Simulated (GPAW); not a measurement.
## Energy-loss spectra of Te at finite momentum

What would EELS show for Te at finite q? The cell comes from an older database entry, whose edges can differ from later determinations, mostly by under a per cent.

Main program and level: GPAW 26.7.0; DFT, PBE, plane-wave PAW (GPAW data sets), scalar-relativistic, RPA, finite momentum transfer.

The database entry behind the starting cell differs from later determinations by our own check (inner coordinate of an old entry), so it need not match the best structure at ambient conditions.

## (1) The structure

The structure is trigonal, space group P3_121 (No. 152). The conventional cell has a = 4.454 Å, b = 4.454 Å, c = 5.924 Å, α = 90.00°, β = 90.00°, γ = 120.00°. Nearest to Te lie 2 Te at 2.86 Å.

## (2) Ground state

First the ground state: is it a metal or has it a gap?

This step: DFT, PBE, plane-wave PAW (GPAW data sets), scalar-relativistic, ground state (GPAW 26.7.0).

gs.py reads:

```python
from ase import Atoms
from ase.dft.bandgap import bandgap
from gpaw import GPAW, PW, FermiDirac

atoms = Atoms(['Te', 'Te', 'Te'],
              cell=[[4.454000000026, 0.000000000000, 0.000000000000],
                    [-2.227000000013, 3.857277148478, 0.000000000000],
                    [0.000000000000, 0.000000000000, 5.924000000000]],
              scaled_positions=[[0.731000000000, 0.731000000000, 0.000000000000],
                                [0.000000000000, 0.269000000000, 0.666666666667],
                                [0.269000000000, 0.000000000000, 0.333333333333]],
              pbc=[True, True, True])
atoms.calc = GPAW(mode=PW(500), xc='PBE', kpts={'size': (6, 6, 4), 'gamma': True},
                  occupations=FermiDirac(0.05), maxiter=150, txt='gs.txt')
print('energy (eV)', atoms.get_potential_energy())
print('Fermi level (eV)', atoms.calc.get_fermi_level())
print('valence electrons', atoms.calc.get_number_of_electrons())
print('gap (eV)', bandgap(atoms.calc, output=None)[0])
print('direct gap (eV)', bandgap(atoms.calc, direct=True, output=None)[0])
atoms.calc.write('gs.gpw')
```

Command:

```
$ OMP_NUM_THREADS=1 python gs.py
```

Numbers of over 12 decimals in the logs are rounded to 6 here.

The program printed:

```text
__  _  _
 | _ |_)|_||  |
 |__||  | ||/\| - 26.7.0

Versions:
  Python: 3.12.14
  ASE:    3.29.0
  Numpy:  2.5.5
  Scipy:  1.18.1
  Libxc:  7.0.0

Input parameters:
  mode=PW(ecut=500.0),
  kpts=MonkhorstPack(size=(6, 6, 4), gamma=True),
  maxiter=150,
  occupations=Occupations(name='fermi-dirac', width=0.05, fixmagmom=False),
  xc=XC(name='PBE')

Diagonalizing LCAO Hamiltonian
Converting LCAO to pw mode

        Te

[...]
|          1 |        -4.571 |     2.000 |
|          2 |        -4.571 |     2.000 |
[...]
|         10 |         6.732 |     0.000 |
|         11 |         7.330 |     0.000 |

Gap: 0.170 eV
Transition (v -> c):
  (s=0, k=32, n=8, [0.33, 0.33, 0.50]) -> (s=0, k=32, n=9, [0.33, 0.33, 0.50])
No difference between direct/indirect transitions

--- standard output ---
energy (eV) -9.602798
Fermi level (eV) 5.833693
valence electrons 18.0
gap (eV) 0.169604
direct gap (eV) 0.169604
[key lines of the parts left out:]
Converged in 8 steps
Free energy:      -9.603661
dipole moment: (-9.519989, -16.489105, -25.323979)  # |e|*Ang
```

It took 22 s on 1 thread of Arm Neoverse V1, shared host; peak memory 0.18 GiB.

Read-outs, printed or worked out from the files:

```
energy                 : -9.603 eV
Fermi energy           : 5.834 eV
gap on the k-mesh      : 0.1696 eV
direct gap on the mesh : 0.1696 eV
electrons              : 18
```

There is a gap, 0.17 eV on this mesh (points off the mesh can give less).

## (3) Bands for the response

At the fixed density, many empty bands are solved on the mesh of the response, since the spectrum sums over them.

This step: DFT, PBE, plane-wave PAW (GPAW data sets), scalar-relativistic, bands at fixed density (GPAW 26.7.0).

nscf.py reads:

```python
from ase.dft.bandgap import bandgap
from gpaw import GPAW, FermiDirac

calc = GPAW('gs.gpw').fixed_density(kpts={'size': (12, 12, 7), 'gamma': True}, nbands=63, convergence={'bands': 57},
                                    occupations=FermiDirac(0.001), txt='nscf.txt')
print('gap (eV)', bandgap(calc, output=None)[0])
print('direct gap (eV)', bandgap(calc, direct=True, output=None)[0])
print('top band over the Fermi level (eV)', min(calc.get_eigenvalues(kpt=k)[56] for k in range(len(calc.get_ibz_k_points()))) - calc.get_fermi_level())
calc.write('full.gpw', mode='all')
```

Command:

```
$ OMP_NUM_THREADS=1 python nscf.py
```

The program printed:

```text
Diagonalizing LCAO Hamiltonian
Converting LCAO to pw mode
convergence criteria:
- Maximum integral of absolute [eigenst]ate change: 4e-08 eV^2 / valence electron
maximum number of iterations: 150

SCF iterations
|iter     |      energy | eigst |  dens |
|iter:   1||             | +3.92 |       |
|iter:   2||             | +2.66 |       |
|iter:   3||             | +1.66 |       |
[...]
|iter:  15||             | -7.04 |       |
|iter:  16||             | -7.31 |       |
|iter:  17||             | -7.54c|       |
SCF steps: 17
  __  _  _
 | _ |_)|_||  |
 |__||  | ||/\| - 26.7.0

Versions:
  Python: 3.12.14
  ASE:    3.29.0
  Numpy:  2.5.5
  Scipy:  1.18.1
  Libxc:  7.0.0

Input parameters:
  mode=PW(ecut=500.0),
  convergence={'bands': 57},
  gpts=array([24, 24, 32]),
  kpts=MonkhorstPack(size=(12, 12, 7), gamma=True),
  maxiter=150,
  nbands=63,
  occupations=Occupations(name='fermi-dirac', width=0.001, fixmagmom=False),
  parallel={},
  xc=XC(name='PBE')

--- standard output ---
gap (eV) 0.495653
direct gap (eV) 0.502729
top band over the Fermi level (eV) 27.667341
```

The job ended after 22 min (1 thread; peak memory 1 GiB).

Numbers from this step:

```
gap on the k-mesh      : 0.4957 eV
direct gap on the mesh : 0.5027 eV
```

## (4) Loss at finite momentum

The inverse dielectric function at finite momentum is what electrons and inelastic X-rays measure.

This step: DFT, PBE, plane-wave PAW (GPAW data sets), scalar-relativistic, RPA, finite momentum transfer (GPAW 26.7.0).

eels.py reads:

```python
import numpy as np
from gpaw.response.df import DielectricFunction

df = DielectricFunction('full.gpw', frequencies={'type': 'nonlinear', 'domega0': 0.03, 'omega2': 8},
                        ecut=80,
                        eta=0.15,
                        nbands=57,
                        txt='df.txt')
for i, q_c in enumerate([[0.0833333333, 0.0000000000, 0.0000000000], [0.1666666667, 0.0000000000, 0.0000000000], [0.3333333333, 0.0000000000, 0.0000000000], [0.5000000000, 0.0000000000, 0.0000000000]]):
    df.get_eels_spectrum(xc='RPA', q_c=np.array(q_c), filename=f'eels_{i}.csv')
```

Command:

```
$ OMP_NUM_THREADS=1 python eels.py
```

The program printed:

```text
Using integrator: PointIntegrator
NonLinearFrequencyDescriptor(from 0.000 to 43.235 eV, 446 points)
Nonperiodic BCs:  [False False False]
Using integrator: PointIntegrator
NonLinearFrequencyDescriptor(from 0.000 to 43.235 eV, 446 points)
Nonperiodic BCs:  [False False False]

Calculating chi0 body with:
    Ground state adapter containing:
    Number of spins: 1
    Number of kpoints: 1008
    Number of irreducible kpoints: 277
    Number of completely occupied states: 9
    Number of partially occupied states: 9

    Linear response parametrization:
    q_c: [0.0833333333, 0.0, 0.0]
    Number of frequency points: 446
    Planewave cutoff: 80.0
    Number of bands: 57
    Number of planewaves: 175
    Broadening (eta): 0.15

Integrating chi0 body.

Symmetries of q_c:
    Direct symmetries (Uq -> q): 1
    Indirect symmetries (TUq -> q): 0
In total 1 allowed symmetries.

  ( 1  0  0)
  ( 0  1  0)
  ( 0  0  1)

1008 groups of equivalent kpoints. 0.0% reduction.

Integral kind: spectral function
```

The job ended after 11 min (1 thread; peak memory 0.86 GiB).

Read-outs, printed or worked out from the files:

* centre of weight of the strongest loss peak in the window: 18.50 eV

The momentum lies along (0.87, 0.50, 0.00); shown as far as the bands summed reach, 28 eV; sum at mesh points, not converged in k. The loss function −Im 1/ε(q,E) by energy loss; read off at these points:

```
energy loss (eV)  q = 0.14 Å⁻¹  q = 0.27 Å⁻¹  q = 0.54 Å⁻¹  q = 0.81 Å⁻¹
             0.0             0             0             0             0
             1.0        0.0131       0.00889       0.00626       0.00488
             2.0        0.0245        0.0282        0.0308        0.0283
             3.0        0.0534        0.0448        0.0654        0.0666
             4.0         0.150         0.122        0.0970        0.0895
             5.0         0.391         0.340         0.219         0.173
             5.3         0.451         0.360         0.220         0.216
             6.0         0.354         0.352         0.315         0.255
             7.0         0.228         0.279         0.325         0.282
             8.0         0.230         0.238         0.250         0.324
             9.0         0.279         0.271         0.271         0.271
            10.0         0.361         0.361         0.312         0.271
            11.0         0.509         0.479         0.412         0.324
            12.0         0.735         0.685         0.542         0.378
            13.0          1.09          1.01         0.739         0.484
            14.0          1.39          1.27         0.944         0.609
            14.2          1.41          1.29         0.961         0.635
            15.0          1.14          1.14         0.992         0.739
            16.0          1.43          1.39          1.23         0.897
            17.0          1.79          1.76          1.56          1.11
            18.0          2.34          2.24          1.87          1.37
            18.6          2.61          2.45          2.12          1.63
            18.7          2.59          2.44          2.14          1.66
            19.0          2.37          2.35          2.13          1.67
            20.0          1.81          1.91          2.01          1.81
            20.6          1.56          1.64          1.86          1.86
            21.0          1.40          1.49          1.73          1.83
            22.0          1.07          1.09          1.33          1.62
            23.0         0.811         0.837         0.978          1.27
            24.0         0.601         0.628         0.732         0.991
            25.0         0.469         0.476         0.526         0.759
            26.0         0.355         0.363         0.414         0.615
            27.0         0.267         0.276         0.349         0.463
```

The loss function −Im 1/ε(q,E) (q = 0.14 Å⁻¹) has its highest peak at 18.6 eV.

## (5) Outcome

```
centre of weight of the strongest loss peak in the window (loss at finite momentum, q = 0.14 per Å) : 18.5 eV
```

In words: At q = 0.14 Å⁻¹ the loss function has distinct maxima near 5.2 eV, 14.3 eV and 18.6 eV. Loss at finite momentum: the centre of weight of the main loss peak, taken over the points above half height, moves from 18.5 eV at q = 0.14 Å⁻¹ to 20.3 eV at 0.81 Å⁻¹. Heights and fine structure depend on the k-mesh and the broadening typed. Spin-orbit coupling is left out although heavy atoms are present. The window ends at 28 eV, and stronger loss can lie above it. Excitons are missing, and the PBE gap sets the onset of loss too low as a rule.

[Machine, clock and banner lines and Python warnings are left out of the logs.]

[Logs are printed without paths, hosts, clocks, repeated set-up lines and the standing remarks that a program may print on its own settings, such as how far it seeks lower states.]

[Hosts, paths, dates, database ids (printed as entryN), source tags and the programs' standing remarks are cut or masked in the printed files.]
